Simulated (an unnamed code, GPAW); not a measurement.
**NaCoCl3 (model structure): what the settings do to the optical spectrum**

Settings are changed, step by step, from a base run on NaCoCl3 (model structure). The cell was made here by substitution or stacking, whether or not such a phase is known. It was built so: All F replaced by Cl and K replaced by Na in the Pm-3m structure of KCoF3. The cell is first relaxed with the unnamed code.

Method: DFT, RPBE, plane-wave PAW (GPAW data sets), scalar-relativistic, RPA, optical limit, in GPAW 26.7.0.

## Step 1: The structure

The structure is cubic, space group Pm-3m (No. 221). Conventional cell: a = 4.789 Å, b = 4.789 Å, c = 4.789 Å, α = 90.00°, β = 90.00°, γ = 90.00°. Nearest to Co lie 6 Cl at 2.39 Å. Cl has 2 Co at 2.39 Å and 4 Na at 3.39 Å nearest. Nearest to Na lie 12 Cl at 3.39 Å. All F replaced by Cl and K replaced by Na in the Pm-3m structure of KCoF3. Farther neighbours and most contacts between anions are not listed.

## Step 2: Relaxation

The structure was built or cut out here, so it is relaxed before any spectrum is computed.

This step: DFT, RPBE, plane-wave PAW, default files, scalar-relativistic, relaxation (unnamed code).

Input file input.yaml:

```yaml
crystal:
  lattice:
    - [4.7891244, 0.0, 0.0]
    - [0.0, 4.7891244, 0.0]
    - [0.0, 0.0, 4.7891244]
  atoms:
    - { symbol: Co, position: [0.5, 0.5, 0.5], spin: 2.0 }
    - { symbol: Cl, position: [0.5, 0.5, 0.0] }
    - { symbol: Cl, position: [0.5, 0.0, 0.5] }
    - { symbol: Cl, position: [0.0, 0.5, 0.5] }
    - { symbol: Na, position: [0.0, 0.0, 0.0] }
magnetization:
  spin_polarized: true
kpoints:
  mp_grid: { grid: [5, 5, 5] }
scf:
  occupations: { method: fermi_dirac, width: 0.05 }
hamiltonian:
  xc: rpbe
output:
  forces: true
  stress: true
relax:
  f_tol: 0.02
  max_steps: 50
  cell: {}
```

Launch:

```sh
$ dft run input.yaml --threads 1 --pin off --max-ram 4096MiB --backend cpu --events-out ev --progress --plain --runs-dir out
```

Numbers of over 12 decimals in the logs are rounded to 6 here.

The log of the run:

```text
Engine: dft, aarch64-unknown-linux-gnu
Pseudopotentials: kind: paw
Pseudopotential: Co, paw, valence charge 17, recommended cutoff 420 eV (normal), Co.paw
Pseudopotential: Cl, paw, valence charge 7, recommended cutoff 420 eV (normal), Cl.paw
Pseudopotential: Na, paw, valence charge 9, recommended cutoff 420 eV (normal), Na.paw
Functional definition: RPBE
[...]
cell:  # Å, volume = 119.8273 Å³
    - [4.930057, 0, 0]
    - [0, 4.930057, 0.0]
    - [0, 0.0, 4.930057]
  atoms:
    - { symbol: Co, position: [0.5, 0.5, 0.5] }
    - { symbol: Cl, position: [0.5, 0.5, 0] }
    - { symbol: Cl, position: [0.5, 0, 0.5] }
    - { symbol: Cl, position: [0, 0.5, 0.5] }
    - { symbol: Na, position: [0, 0, 0] }
[key lines of the parts left out:]
SCF converged after 14 iterations
Magnetization: 2.9683 μB (24.9842 up, 22.0158 down)
Free energy (F): -9874.435221 eV
Fermi energy:    3.629259 eV
P = ⅓ Tr σ = 0.0256 GPa (0.256 kbar)
```

Elapsed: 42 s, on 1 thread of Arm Neoverse V2, shared host; peak memory 0.4 GiB.

The steps of the relaxation:

```tsv
step	energy less that of the first step (eV)	largest force component (eV/Å)	pressure (GPa)	volume (Å³)
1	0.0000	0.0000	1.81	109.84
2	-0.0210	0.0000	0.90	112.41
3	-0.0293	0.0000	0.28	115.05
4	-0.0364	0.0000	0.79	116.71
5	-0.0437	0.0000	-0.11	120.27
6	-0.0439	0.0000	0.01	119.83
7*	-0.0459	0.0000	0.03	119.83
```

Relaxation steps marked * repeat the geometry before them on a plane-wave basis chosen anew for their cell, so energy and pressure can jump there.

The run keeps the 48 symmetry operations that it works with, so distortions that break them were not tested.

```tsv
conventional cell, symmetrised	before	after	change
a (Å)	4.789	4.930	+2.9 %
b (Å)	4.789	4.930	+2.9 %
c (Å)	4.789	4.930	+2.9 %
volume (Å³/atom)	21.97	23.97	+9.1 %
```

The relaxed structure:

```cif
data_structure
_symmetry_space_group_name_H-M 'P 1'
_symmetry_Int_Tables_number 1
_cell_length_a 4.9301
_cell_length_b 4.9301
_cell_length_c 4.9301
_cell_angle_alpha 90.000
_cell_angle_beta 90.000
_cell_angle_gamma 90.000
_cell_volume 119.83
loop_
_atom_site_label
_atom_site_type_symbol
_atom_site_fract_x
_atom_site_fract_y
_atom_site_fract_z
_atom_site_occupancy
Co1 Co 0.50000 0.50000 0.50000 1
Cl2 Cl 0.50000 0.50000 0.00000 1
Cl3 Cl 0.50000 0.00000 0.50000 1
Cl4 Cl 0.00000 0.50000 0.50000 1
Na5 Na 0.00000 0.00000 0.00000 1
```

The relaxation ends with a pressure of 0.03 GPa.

## Step 3: Ground state

The self-consistent density comes first; it also tells whether there is a gap, which decides the occupations and the need for a Drude term.

This step: DFT, RPBE, plane-wave PAW (GPAW data sets), scalar-relativistic, ground state (GPAW 26.7.0).

Input file gs.py:

```python
from ase import Atoms
from ase.dft.bandgap import bandgap
from gpaw import GPAW, PW, FermiDirac

atoms = Atoms(['Co', 'Cl', 'Cl', 'Cl', 'Na'],
              cell=[[4.93005687, 0.00000000, 0.00000000],
                    [0.00000000, 4.93005687, 0.00000000],
                    [0.00000000, 0.00000000, 4.93005687]],
              scaled_positions=[[0.50000000, 0.50000000, 0.50000000],
                                [0.50000000, 0.50000000, 1.00000000],
                                [0.50000000, 1.00000000, 0.50000000],
                                [0.00000000, 0.50000000, 0.50000000],
                                [1.00000000, 1.00000000, 1.00000000]],
              pbc=[True, True, True])
atoms.set_initial_magnetic_moments([2.0, 0.0, 0.0, 0.0, 0.0])
atoms.calc = GPAW(mode=PW(500), xc='RPBE', kpts={'size': (5, 5, 5), 'gamma': True},
                  occupations=FermiDirac(0.05), maxiter=150, txt='gs.txt')
print('energy (eV)', atoms.get_potential_energy())
print('Fermi level (eV)', atoms.calc.get_fermi_level())
print('valence electrons', atoms.calc.get_number_of_electrons())
print('gap (eV)', bandgap(atoms.calc, output=None)[0])
print('direct gap (eV)', bandgap(atoms.calc, direct=True, output=None)[0])
print('moments', atoms.get_magnetic_moments().round(3).tolist())
atoms.calc.write('gs.gpw')
```

Launch:

```sh
$ OMP_NUM_THREADS=1 python gs.py
```

The log of the run:

```text
__  _  _
 | _ |_)|_||  |
 |__||  | ||/\| - 26.7.0

Versions:
  Python: 3.12.14
  ASE:    3.29.0
  Numpy:  2.5.5
  Scipy:  1.18.1
  Libxc:  7.0.0

Input parameters:
  mode=PW(ecut=500.0),
  kpts=MonkhorstPack(size=(5, 5, 5), gamma=True),
  maxiter=150,
  occupations=Occupations(name='fermi-dirac', width=0.05, fixmagmom=False),
  xc=XC(name='RPBE')

Diagonalizing LCAO Hamiltonian
Converting LCAO to pw mode
[...]
|         12 |        -0.491 |     1.000 |         0.395 |     1.000 |
[...]
|         26 |        11.307 |     0.000 |        12.247 |     0.000 |
|         27 |        12.227 |     0.000 |        12.247 |     0.000 |

No gap
No difference between direct/indirect transitions

--- standard output ---
energy (eV) -18.182341
Fermi level (eV) 2.014244
valence electrons 37.0
gap (eV) 0.0
direct gap (eV) 0.0
moments [2.484, 0.062, 0.062, 0.062, 0.0]
[key lines of the parts left out:]
Converged in 15 steps
Free energy:     -18.215685
dipole moment: (-23.054188, -23.054188, -23.054188)  # |e|*Ang
```

This step gave:

- energy: -18.18 eV
- Fermi energy: 2.014 eV
- electrons: 37
- site moments: 2.484, 0.062, 0.062, 0.062, 0 μB

There are states at the Fermi level within the smearing, so the occupations stay smeared and the carriers get a Drude term.

## Step 4: Bands for the response

At the fixed density, many empty bands are solved on the mesh of the response, since the spectrum sums over them.

This step: DFT, RPBE, plane-wave PAW (GPAW data sets), scalar-relativistic, bands at fixed density (GPAW 26.7.0).

Input file nscf.py:

```python
from ase.dft.bandgap import bandgap
from gpaw import GPAW, FermiDirac

calc = GPAW('gs.gpw').fixed_density(kpts={'size': (8, 8, 8), 'gamma': True}, nbands=65, convergence={'bands': 59},
                                    occupations=FermiDirac(0.05), txt='nscf.txt')
print('gap (eV)', bandgap(calc, output=None)[0])
print('direct gap (eV)', bandgap(calc, direct=True, output=None)[0])
print('top band over the Fermi level (eV)', min(calc.get_eigenvalues(kpt=k)[58] for k in range(len(calc.get_ibz_k_points()))) - calc.get_fermi_level())
calc.write('full.gpw', mode='all')
```

Launch:

```sh
$ OMP_NUM_THREADS=1 python nscf.py
```

The log of the run:

```text
Diagonalizing LCAO Hamiltonian
Converting LCAO to pw mode
convergence criteria:
- Maximum integral of absolute [eigenst]ate change: 4e-08 eV^2 / valence electron
maximum number of iterations: 150

SCF iterations
|iter     |      energy | eigst |  dens |  magmom |
|iter:   1||             | +3.42 |       |  +2.9695|
|iter:   2||             | +2.20 |       |  +2.9695|
|iter:   3||             | +1.19 |       |  +2.9695|
[...]
|iter:  22||             | -7.28 |       |  +2.9695|
|iter:  23||             | -7.37 |       |  +2.9695|
|iter:  24||             | -7.47c|       |  +2.9695|
SCF steps: 24
  __  _  _
 | _ |_)|_||  |
 |__||  | ||/\| - 26.7.0

Versions:
  Python: 3.12.14
  ASE:    3.29.0
  Numpy:  2.5.5
  Scipy:  1.18.1
  Libxc:  7.0.0

Input parameters:
  mode=PW(ecut=500.0),
  convergence={'bands': 59},
  gpts=array([27, 27, 27]),
  kpts=MonkhorstPack(size=(8, 8, 8), gamma=True),
  maxiter=150,
  nbands=65,
  occupations=Occupations(name='fermi-dirac', width=0.05, fixmagmom=False),
  parallel={},
  xc=XC(name='RPBE')

--- standard output ---
gap (eV) 0.0
direct gap (eV) 0.0
top band over the Fermi level (eV) 23.007080
```

## Step 5: Dielectric function, RPA

Local fields let the induced charge screen the field inside the cell, which as a rule lowers ε, most along directions where the density is uneven.

This step: DFT, RPBE, plane-wave PAW (GPAW data sets), scalar-relativistic, RPA, optical limit (GPAW 26.7.0).

Input file df.py:

```python
from gpaw.response.df import DielectricFunction

df = DielectricFunction('full.gpw', frequencies={'type': 'nonlinear', 'domega0': 0.03, 'omega2': 8},
                        ecut=30,
                        eta=0.05,
                        nbands=59,
                        rate=0.05,
                        txt='df.txt')
for direction in ['x']:
    df.get_dielectric_function(xc='RPA', direction=direction, filename=f'df_{direction}.csv')
```

Launch:

```sh
$ OMP_NUM_THREADS=1 python df.py
```

The log of the run:

```text
Using integrator: PointIntegrator
NonLinearFrequencyDescriptor(from 0.000 to 49.845 eV, 465 points)
Nonperiodic BCs:  [False False False]
Using integrator: PointIntegrator
NonLinearFrequencyDescriptor(from 0.000 to 49.845 eV, 465 points)
Nonperiodic BCs:  [False False False]
Using integrator: PointIntegrator

Calculating chi0 body with:
    Ground state adapter containing:
    Number of spins: 2
    Number of kpoints: 512
    Number of irreducible kpoints: 35
    Number of completely occupied states: 15
    Number of partially occupied states: 20

[...]
Integral kind: spectral function wings

Calculating drude chi0 with:
    Number of frequency points:465
    Plasma frequency decay rate: 0.05 eV

    Ground state adapter containing:
    Number of spins: 2
    Number of kpoints: 512
    Number of irreducible kpoints: 35
    Number of completely occupied states: 15
    Number of partially occupied states: 20

Symmetries of q_c:
    Direct symmetries (Uq -> q): 48
    Indirect symmetries (TUq -> q): 0
In total 48 allowed symmetries.

35 groups of equivalent kpoints. 93.1640625% reduction.

Integral kind: intraband
Plasma frequency:
[[1.33+0.j 0.  +0.j 0.  +0.j]
 [0.  +0.j 1.33+0.j 0.  +0.j]
 [0.  +0.j 0.  +0.j 1.33+0.j]]
```

The Im ε, E ∥ x has structure finer than the step of the table below, so its rows give means over 0.5 eV, whole bins alone (the curve runs from 0.305 to 22.9 eV). Peaks (eV: height): 4.52: 2.73, 5.03: 2.39, 5.61: 1.81, 5.87: 2.46, 8.52: 2.62, 10.31: 2.76, 11.63: 2.01.

Sum at mesh points, not converged in k. Table of Im ε, E ∥ x by photon energy; means over each step:

```tsv
photon energy (eV)	Im ε, E ∥ x
1.0	0.680
1.5	1.02
2.0	0.403
2.5	1.03
3.0	0.970
3.5	0.414
4.0	0.329
4.5	1.92
5.0	1.83
5.5	1.65
6.0	2.06
6.5	1.83
7.0	1.42
7.5	1.57
8.0	1.93
8.5	2.41
9.0	2.17
9.5	2.40
10.0	2.40
10.5	2.58
11.0	1.94
11.5	1.84
12.0	1.86
12.5	1.65
13.0	1.37
13.5	1.20
14.0	1.01
14.5	1.08
15.0	1.14
15.5	1.17
16.0	1.02
16.5	0.779
17.0	0.888
17.5	0.859
18.0	0.726
18.5	0.627
19.0	0.591
19.5	0.543
20.0	0.547
20.5	0.526
21.0	0.449
21.5	0.500
22.0	0.455
22.5	0.442
```

## Step 6: Local-field cutoff, 15 eV

The size of the dielectric matrix is changed.

Changes to df.py since step 5:

```diff
@@ -3,3 +3,3 @@
 df = DielectricFunction('full.gpw', frequencies={'type': 'nonlinear', 'domega0': 0.03, 'omega2': 8},
-                        ecut=30,
+                        ecut=15,
                         eta=0.05,
```

Launch:

```sh
$ OMP_NUM_THREADS=1 python df.py
```

The log of the run:

```text
Using integrator: PointIntegrator
NonLinearFrequencyDescriptor(from 0.000 to 49.845 eV, 465 points)
Nonperiodic BCs:  [False False False]
Using integrator: PointIntegrator
NonLinearFrequencyDescriptor(from 0.000 to 49.845 eV, 465 points)
Nonperiodic BCs:  [False False False]
Using integrator: PointIntegrator

Calculating chi0 body with:
    Ground state adapter containing:
    Number of spins: 2
    Number of kpoints: 512
    Number of irreducible kpoints: 35
    Number of completely occupied states: 15
    Number of partially occupied states: 20

[...]
Integral kind: spectral function wings

Calculating drude chi0 with:
    Number of frequency points:465
    Plasma frequency decay rate: 0.05 eV

    Ground state adapter containing:
    Number of spins: 2
    Number of kpoints: 512
    Number of irreducible kpoints: 35
    Number of completely occupied states: 15
    Number of partially occupied states: 20

Symmetries of q_c:
    Direct symmetries (Uq -> q): 48
    Indirect symmetries (TUq -> q): 0
In total 48 allowed symmetries.

35 groups of equivalent kpoints. 93.1640625% reduction.

Integral kind: intraband
Plasma frequency:
[[1.33+0.j 0.  +0.j 0.  +0.j]
 [0.  +0.j 1.33+0.j 0.  +0.j]
 [0.  +0.j 0.  +0.j 1.33+0.j]]
```

The local-field cutoff is low, so local fields may not be converged.

The Im ε has structure finer than the step of the table below, so its rows give means over 1 eV, whole bins alone (the curve runs from 0.305 to 22.9 eV). Peaks (eV: height): base run 4.5: 2.73, 5.0: 2.39, 5.6: 1.81, 5.9: 2.46, 8.5: 2.62, 10.3: 2.76, 11.6: 2.01; local-field cutoff, 15 eV 2.5: 1.80, 4.5: 2.86, 5.0: 2.48, 5.9: 2.43, 8.5: 2.87, 10.3: 3.63, 11.6: 2.80.

The runs together. Im ε against photon energy; means over each step:

```tsv
photon energy (eV)	base run	local-field cutoff, 15 eV
1	0.889	0.899
2	0.671	0.696
3	0.861	0.877
4	0.652	0.681
5	1.91	1.95
6	1.93	1.91
7	1.48	1.48
8	2.02	2.15
9	2.29	2.68
10	2.45	3.16
11	2.03	2.73
12	1.84	2.50
13	1.37	1.71
14	1.08	1.44
15	1.13	1.46
16	1.02	1.19
17	0.859	1.10
18	0.734	0.815
19	0.586	0.687
20	0.539	0.603
21	0.476	0.499
22	0.463	0.477
```

## Step 7: Fewer bands

The geometry of step 5 again, with the band count changed.

How many empty bands does the window need?

Changes to df.py since step 6:

```diff
@@ -3,5 +3,5 @@
 df = DielectricFunction('full.gpw', frequencies={'type': 'nonlinear', 'domega0': 0.03, 'omega2': 8},
-                        ecut=15,
+                        ecut=30,
                         eta=0.05,
-                        nbands=59,
+                        nbands=32,
                         rate=0.05,
```

Launch:

```sh
$ OMP_NUM_THREADS=1 python df.py
```

The log of the run:

```text
Using integrator: PointIntegrator
NonLinearFrequencyDescriptor(from 0.000 to 36.748 eV, 423 points)
Nonperiodic BCs:  [False False False]
Using integrator: PointIntegrator
NonLinearFrequencyDescriptor(from 0.000 to 36.748 eV, 423 points)
Nonperiodic BCs:  [False False False]
Using integrator: PointIntegrator

Calculating chi0 body with:
    Ground state adapter containing:
    Number of spins: 2
    Number of kpoints: 512
    Number of irreducible kpoints: 35
    Number of completely occupied states: 15
    Number of partially occupied states: 20

[...]
Integral kind: spectral function wings

Calculating drude chi0 with:
    Number of frequency points:423
    Plasma frequency decay rate: 0.05 eV

    Ground state adapter containing:
    Number of spins: 2
    Number of kpoints: 512
    Number of irreducible kpoints: 35
    Number of completely occupied states: 15
    Number of partially occupied states: 20

Symmetries of q_c:
    Direct symmetries (Uq -> q): 48
    Indirect symmetries (TUq -> q): 0
In total 48 allowed symmetries.

35 groups of equivalent kpoints. 93.1640625% reduction.

Integral kind: intraband
Plasma frequency:
[[1.33+0.j 0.  +0.j 0.  +0.j]
 [0.  +0.j 1.33+0.j 0.  +0.j]
 [0.  +0.j 0.  +0.j 1.33+0.j]]
```

Read-outs, printed or worked out from the files:

```
centre of weight of the strongest loss peak in the window : 0.7510 eV
```

The runs together. The Im ε by photon energy; read off at these points:

```tsv
photon energy (eV)	base run	fewer bands
1.0	0.659	0.662
2.0	0.367	0.365
3.0	0.869	0.858
4.0	0.223	0.219
4.5	2.64	2.57
5.0	2.27	2.24
5.9	2.40	2.40
6.0	2.18	2.19
7.0	1.28	1.28
8.0	1.77	-
8.5	2.61	-
9.0	2.16	-
9.5	2.49	-
10.0	2.40	-
10.3	2.75	-
11.0	1.68	-
12.0	1.95	-
13.0	1.43	-
14.0	0.966	-
15.0	1.17	-
16.0	1.01	-
17.0	0.901	-
18.0	0.745	-
19.0	0.594	-
20.0	0.555	-
21.0	0.433	-
22.0	0.455	-
```

## Step 8: Tetrahedron sum

Tetrahedron integration interpolates energies linearly between mesh points.

Changes to df.py since step 7:

```diff
@@ -5,3 +5,4 @@
                         eta=0.05,
-                        nbands=32,
+                        nbands=59,
+                        integrationmode='tetrahedron integration',
                         rate=0.05,
```

Launch:

```sh
$ OMP_NUM_THREADS=1 python df.py
```

The log of the run:

```text
Using integrator: TetrahedronIntegrator
NonLinearFrequencyDescriptor(from 0.000 to 49.845 eV, 465 points)
Nonperiodic BCs:  [False False False]
Using integrator: TetrahedronIntegrator
NonLinearFrequencyDescriptor(from 0.000 to 49.845 eV, 465 points)
Nonperiodic BCs:  [False False False]
Using integrator: TetrahedronIntegrator

Calculating chi0 body with:
    Ground state adapter containing:
    Number of spins: 2
    Number of kpoints: 512
    Number of irreducible kpoints: 35
    Number of completely occupied states: 15
    Number of partially occupied states: 20

[...]
In total 48 allowed symmetries.

35 groups of equivalent kpoints. 93.1640625% reduction.

Calculating drude chi0 with:
    Number of frequency points:465
    Plasma frequency decay rate: 0.05 eV

    Ground state adapter containing:
    Number of spins: 2
    Number of kpoints: 512
    Number of irreducible kpoints: 35
    Number of completely occupied states: 15
    Number of partially occupied states: 20

Symmetries of q_c:
    Direct symmetries (Uq -> q): 48
    Indirect symmetries (TUq -> q): 0
In total 48 allowed symmetries.

35 groups of equivalent kpoints. 93.1640625% reduction.

Plasma frequency:
[[1.36+0.j 0.  +0.j 0.  +0.j]
 [0.  -0.j 1.36+0.j 0.  +0.j]
 [0.  +0.j 0.  +0.j 1.36+0.j]]
```

The tetrahedron sum gives smoother curves; where it departs from the point sum, at least one of the two isn't converged on this mesh.

The Im ε has structure finer than the step of the table below, so its rows give means over 1 eV, whole bins alone (the curve runs from 0.305 to 22.9 eV). Peaks (eV: height): base run 4.5: 2.73, 5.0: 2.39, 5.6: 1.81, 5.9: 2.46, 8.5: 2.62, 10.3: 2.76, 11.6: 2.01; tetrahedron sum 1.5: 1.36, 4.6: 2.43, 5.0: 2.00, 6.2: 2.40, 8.6: 2.47, 10.7: 2.65, 11.9: 2.03.

The runs together. Table of Im ε by photon energy; means over each step:

```tsv
photon energy (eV)	base run	tetrahedron sum
1	0.889	1.02
2	0.671	0.668
3	0.861	0.885
4	0.652	0.599
5	1.91	1.89
6	1.93	1.96
7	1.48	1.51
8	2.02	1.99
9	2.29	2.33
10	2.45	2.49
11	2.03	2.03
12	1.84	1.81
13	1.37	1.42
14	1.08	1.06
15	1.13	1.15
16	1.02	1.01
17	0.859	0.859
18	0.734	0.733
19	0.586	0.582
20	0.539	0.540
21	0.476	0.477
22	0.463	0.461
```

## Step 9: Outcome

**Reading.** The carriers' damping of 0.05 eV is typed, not computed; it shapes the response at the lowest energies. The magnetic state comes from one start and need not be the lowest. The curves end at 23 eV, about where the summed bands run out. In this version of GPAW the matrix elements of the optical limit are incomplete, which can lower ε − 1 by up to a tenth where first-row anions or d states rule, and shift it by more in d metals. GPAW's carrier term has the form −ωp²/(ω + i·rate)², which damps like twice the rate and fails at low energy, so the curves leave the lowest energies out. In the base run the sum runs over mesh points 0.16 Å⁻¹ apart with no interpolation, so peaks are partly noise of the mesh, and the Drude plasma energy, a sum over the Fermi surface, isn't converged.

[Machine, clock and banner lines and Python warnings are left out of the logs.]

[Logs are printed without paths, hosts, clocks, repeated set-up lines and the standing remarks that a program may print on its own settings, such as how far it seeks lower states.]

[Hosts, paths, dates, database ids (printed as entryN), source tags and the programs' standing remarks are cut or masked in the printed files.]
